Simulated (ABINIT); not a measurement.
# NaCoO2 (R-3m): one start, several treatments of the self-energy

Aim: compare treatments of exchange, screening and correlation for the gap of NaCoO2 (R-3m).

Main program and level: ABINIT 10.8.3; PBEsol and many-body steps on it, plane waves.

This is a report of a sequence of runs, with most program output left out.

## (1) Set-up

The structure is trigonal, space group R-3m (No. 166). The conventional cell has a = 2.881 Å, b = 2.881 Å, c = 15.440 Å, α = 90.00°, β = 90.00°, γ = 120.00°. Nearest to Na lie 6 O at 2.30 Å. Co has 6 O at 1.93 Å nearest. Nearest to O lie 3 Co at 1.93 Å and 3 Na at 2.30 Å. Farther neighbours and most contacts between anions are not listed.

As a file:

```cif
data_structure
_symmetry_space_group_name_H-M 'R-3m:H'
_symmetry_Int_Tables_number 166
_cell_length_a 2.8814
_cell_length_b 2.8814
_cell_length_c 15.4400
_cell_angle_alpha 90.000
_cell_angle_beta 90.000
_cell_angle_gamma 120.000
_cell_volume 111.01
loop_
_atom_site_label
_atom_site_type_symbol
_atom_site_symmetry_multiplicity
_atom_site_Wyckoff_symbol
_atom_site_fract_x
_atom_site_fract_y
_atom_site_fract_z
_atom_site_occupancy
Na1 Na 3 a 0.00000 0.00000 0.00000 1
Co1 Co 3 b 0.66667 0.33333 0.83333 1
O1 O 6 c 0.33333 0.66667 0.89726 1
```

The cell and positions are those that the Materials Project relaxed with its own functionals (PBE, PBE+U or r2SCAN), kept fixed.

## (2) Empty states on the mesh, 4×4×4 mesh, 85 bands

This step: ABINIT 10.8.3; DFT, PBEsol, plane waves, norm-conserving pseudopotentials.

The sums over transitions need many empty states on a uniform mesh; this step solves for them.

run.abi

```
acell 3*1.0 Angstrom
rprim 
  1.440684582185 0.831779631315 5.146655142004
  -1.440684582185 0.831779631315 5.146655142004
  0.000000000000 -1.663559262711 5.146655141991
ntypat 3
znucl 11 27 8
natom 4
typat 1 2 3 3
xred 
  0.000000000000 0.000000000000 0.000000000000
  0.500000000000 0.500000000000 0.500000000000
  0.230592940000 0.230592940000 0.230592940000
  0.769407060000 0.769407060000 0.769407060000
pp_dirpath "pseudos"
pseudos "Na.upf, Co.upf, O.upf"
ecut 42
ngkpt 4 4 4
nshiftk 1
shiftk 0 0 0
kptopt 1
chksymbreak 0
iscf -2
irdden 1
istwfk *1
nband 85
nbdbuf 6
tolwfr 1e-09
nstep 60
prtvol 0
indata_prefix "in"
outdata_prefix "out"
tmpdata_prefix "tmp"
```

Command:

```sh
> OMP_NUM_THREADS=1 mpirun -n 4 abinit run.abi > log
```

Wall time 22 s (4 MPI ranks of AMD EPYC 9R45, shared host); peak memory 0.42 GiB.

Numbers from this step:

- gap: 0.7864 eV
- k of the valence top: 0.5, 0.25, 0.25
- k of the conduction bottom: 0.5, 0.25, 0.25
- least direct gap: 0.7864 eV
- k points computed: 13
- lowest point of the top converged band, above the valence top: 68.6756 eV

On this mesh the gap is 0.786 eV.

The density comes from a self-consistent run that is not shown.

## (3) Screening, 4×4×4 mesh, 43 bands, screening to 114.3 eV

The RPA dielectric matrix is built and inverted for each q.

This step: RPA screening on PBEsol, plane waves, norm-conserving pseudopotentials.

run.abi, as its differences from that of step 2:

```diff
@@ -22,10 +22,11 @@
 chksymbreak 0
-iscf -2
-irdden 1
 istwfk *1
-nband 85
-nbdbuf 6
-tolwfr 1e-09
-nstep 60
-prtvol 0
+occopt 1
+irdwfk 1
+optdriver 3
+nband 43
+ecuteps 4.2
+inclvkb 2
+awtr 1
+symchi 1
 indata_prefix "in"
```

It took 26 s on 4 MPI ranks; peak memory 1.8 GiB; 1.7 min of CPU time.

Numbers from this step:

| Property | Result |
| --- | --- |
| ε∞ with local fields, on this mesh, along the program's q direction | 10.24 |
| the same without local fields | 11.15 |
| plasma frequency | 37.63 eV |
| plane waves in the screening matrix | 111 |

Local fields lower ε∞ by 8 %.

## (4) G0W0, Godby-Needs plasmon pole

The self-energy is evaluated for the states that the input lists, and the levels follow from it, in one-shot runs by the linearised quasiparticle equation.

This step: G0W0 on PBEsol, plane waves, norm-conserving pseudopotentials.

run.abi, as its differences from that of step 3:

```diff
@@ -25,8 +25,17 @@
 irdwfk 1
-optdriver 3
+optdriver 4
 nband 43
+gwcalctyp 0
+ecutsigx 42
+symsigma 1
+nkptgw 2
+kptgw 
+  0.5000000000 0.2500000000 0.2500000000
+  0.0000000000 0.0000000000 0.0000000000
+bdgw 
+  18 21
+  17 21
 ecuteps 4.2
-inclvkb 2
-awtr 1
-symchi 1
+irdscr 1
+ppmodel 1
 indata_prefix "in"
```

Wall time 5.5 s (4 MPI ranks); peak memory 1.6 GiB.

This step gave:

| Item | Value |
| --- | --- |
| G0W0 gap on the points computed | 1.722 eV |
| starting gap on the mesh | 0.7864 eV |
| k of the valence top | 0.5, 0.25, 0.25 |
| k of the conduction bottom | 0.5, 0.25, 0.25 |
| Z at the valence top | 0.709 |
| Z at the conduction bottom | 0.73 |
| least direct G0W0 gap on the computed points | 1.722 eV |

The gap on the mesh goes from 0.79 eV to 1.72 eV, a correction of +0.94 eV.

## (5) G0W0, von der Linden-Horsch plasmon pole

run.abi, as its differences from that of step 4:

```diff
@@ -39,3 +39,3 @@
 irdscr 1
-ppmodel 1
+ppmodel 3
 indata_prefix "in"
```

The job ended after 5 s (4 MPI ranks; peak memory 1.6 GiB; 19 s of CPU time).

Numbers from this step:

```
G0W0 gap on the points computed              : 1.888 eV
starting gap on the mesh                     : 0.7864 eV
k of the valence top                         : 0.5, 0.25, 0.25
k of the conduction bottom                   : 0.5, 0.25, 0.25
Z at the valence top                         : 0.84
Z at the conduction bottom                   : 0.849
least direct G0W0 gap on the computed points : 1.888 eV
```

Against G0W0 in ABINIT (4×4×4 mesh, 43 bands, screening to 114.3 eV, Godby-Needs plasmon pole), the gap moves by +0.166 eV.

## (6) G0W0, Hybertsen-Louie plasmon pole

run.abi, as its differences from that of step 5:

```diff
@@ -39,3 +39,3 @@
 irdscr 1
-ppmodel 3
+ppmodel 2
 indata_prefix "in"
```

Wall time 5.5 s (4 MPI ranks); peak memory 1.6 GiB.

Numbers from this step:

| Property | Result |
| --- | --- |
| G0W0 gap on the points computed | 3.060 eV |
| starting gap on the mesh | 0.7864 eV |
| k of the valence top | 0.5, 0.25, 0.25 |
| k of the conduction bottom | 0.5, 0.25, 0.25 |
| least direct G0W0 gap on the computed points | 3.060 eV |

Against G0W0 in ABINIT (4×4×4 mesh, 43 bands, screening to 114.3 eV, Godby-Needs plasmon pole), the gap moves by +1.338 eV.

## (7) One-shot Hartree-Fock

This step: one-shot Hartree-Fock on PBEsol, plane waves, norm-conserving pseudopotentials.

run.abi, as its differences from that of step 6:

```diff
@@ -26,4 +26,4 @@
 optdriver 4
-nband 43
-gwcalctyp 0
+nband 23
+gwcalctyp 5
 ecutsigx 42
@@ -37,5 +37,4 @@
   17 21
-ecuteps 4.2
-irdscr 1
-ppmodel 2
+ixc_sigma 40
+fftgw 31
 indata_prefix "in"
```

It took 3.6 s on 4 MPI ranks; peak memory 1.5 GiB.

This step gave:

```
quasiparticle gap on the points computed              : 14.20 eV
starting gap on the mesh                              : 0.7864 eV
k of the valence top                                  : 0.5, 0.25, 0.25
k of the conduction bottom                            : 0.5, 0.25, 0.25
least direct quasiparticle gap on the computed points : 14.20 eV
```

Against G0W0 in ABINIT (4×4×4 mesh, 43 bands, screening to 114.3 eV, Godby-Needs plasmon pole), the gap moves by +12.480 eV.

## (8) The runs together

Times are wall times on 4 MPI ranks of AMD EPYC 9R45, shared host, good to a factor of about two. A run's time includes the screening step that it read.

| run | mesh | bands | screening cutoff (eV) | DFT gap (eV) | gap on the mesh (eV) | direct (eV) | ε∞ used | time |
| --- | --- | --- | --- | --- | --- | --- | --- | --- |
| G0W0, Godby-Needs plasmon pole | 4×4×4 | 43 | 114.3 | 0.786 | 1.722 | 1.722 | 10.24 | 32 s |
| G0W0, von der Linden-Horsch plasmon pole | 4×4×4 | 43 | 114.3 | 0.786 | 1.888 | 1.888 | 10.24 | 31 s |
| G0W0, Hybertsen-Louie plasmon pole | 4×4×4 | 43 | 114.3 | 0.786 | 3.060 | 3.060 | 10.24 | 32 s |
| one-shot Hartree-Fock | 4×4×4 | - | - | 0.786 | 14.202 | 14.202 | - | 3.6 s |

## (9) Results

- G0W0, Godby-Needs plasmon pole: 1.722 eV
- G0W0, von der Linden-Horsch plasmon pole: 1.888 eV
- G0W0, Hybertsen-Louie plasmon pole: 3.060 eV
- one-shot Hartree-Fock: 14.202 eV
- known limits: not at the basis limit; no spin polarisation; d states lean on the start; coarse k mesh

G0W0, von der Linden-Horsch plasmon pole: +0.166 eV against G0W0, Godby-Needs plasmon pole. G0W0, Hybertsen-Louie plasmon pole: +1.338 eV against G0W0, Godby-Needs plasmon pole. One-shot Hartree-Fock: +12.480 eV against G0W0, Godby-Needs plasmon pole. Bare exchange alone opens the gap to 14.20 eV; against G0W0, correlation takes back 12.48 eV. Bands and cutoff are finite, so the gap is not at the basis limit. The miss can reach some tenths of an eV and take either sign; the mesh is an error of its own. In the G0W0 runs levels were corrected at 2 k points alone, so a gap called «on the mesh» is the least over those, and an edge elsewhere would be missed. The 4×4×4 mesh is coarse for this cell, which bears on the long-range parts of exchange and screening. The runs have no spin polarisation. For a closed low-spin shell that is the natural state; where a d or f shell is open it is a constraint, and the gap is then not the crystal's own. With d states at the gap, one-shot GW leans hard on its start.

[Paths, hosts, dates, memory and timing lines, banners, echoed tables and standing remarks are left out of the program output.]

[Logs are printed without paths, hosts, clocks, repeated set-up lines and the standing remarks that a program may print on its own settings, such as how far it seeks lower states.]

[Runs of the session that timed out or met a known fault of the program may be left out.]

[Hosts, paths, dates, database ids (printed as entryN), source tags and the programs' standing remarks are cut or masked in the printed files.]

[G0W0 gaps are taken among the corrected bands and points alone; a level outside them can change the order at an edge.]

[Where the unnamed code stands beside ABINIT at settings called matched, ABINIT's density can come from a denser mesh and the files from another edition; pairs whose starting gaps differed by over 0.03 eV were left out, so agreement reads better than it is.]
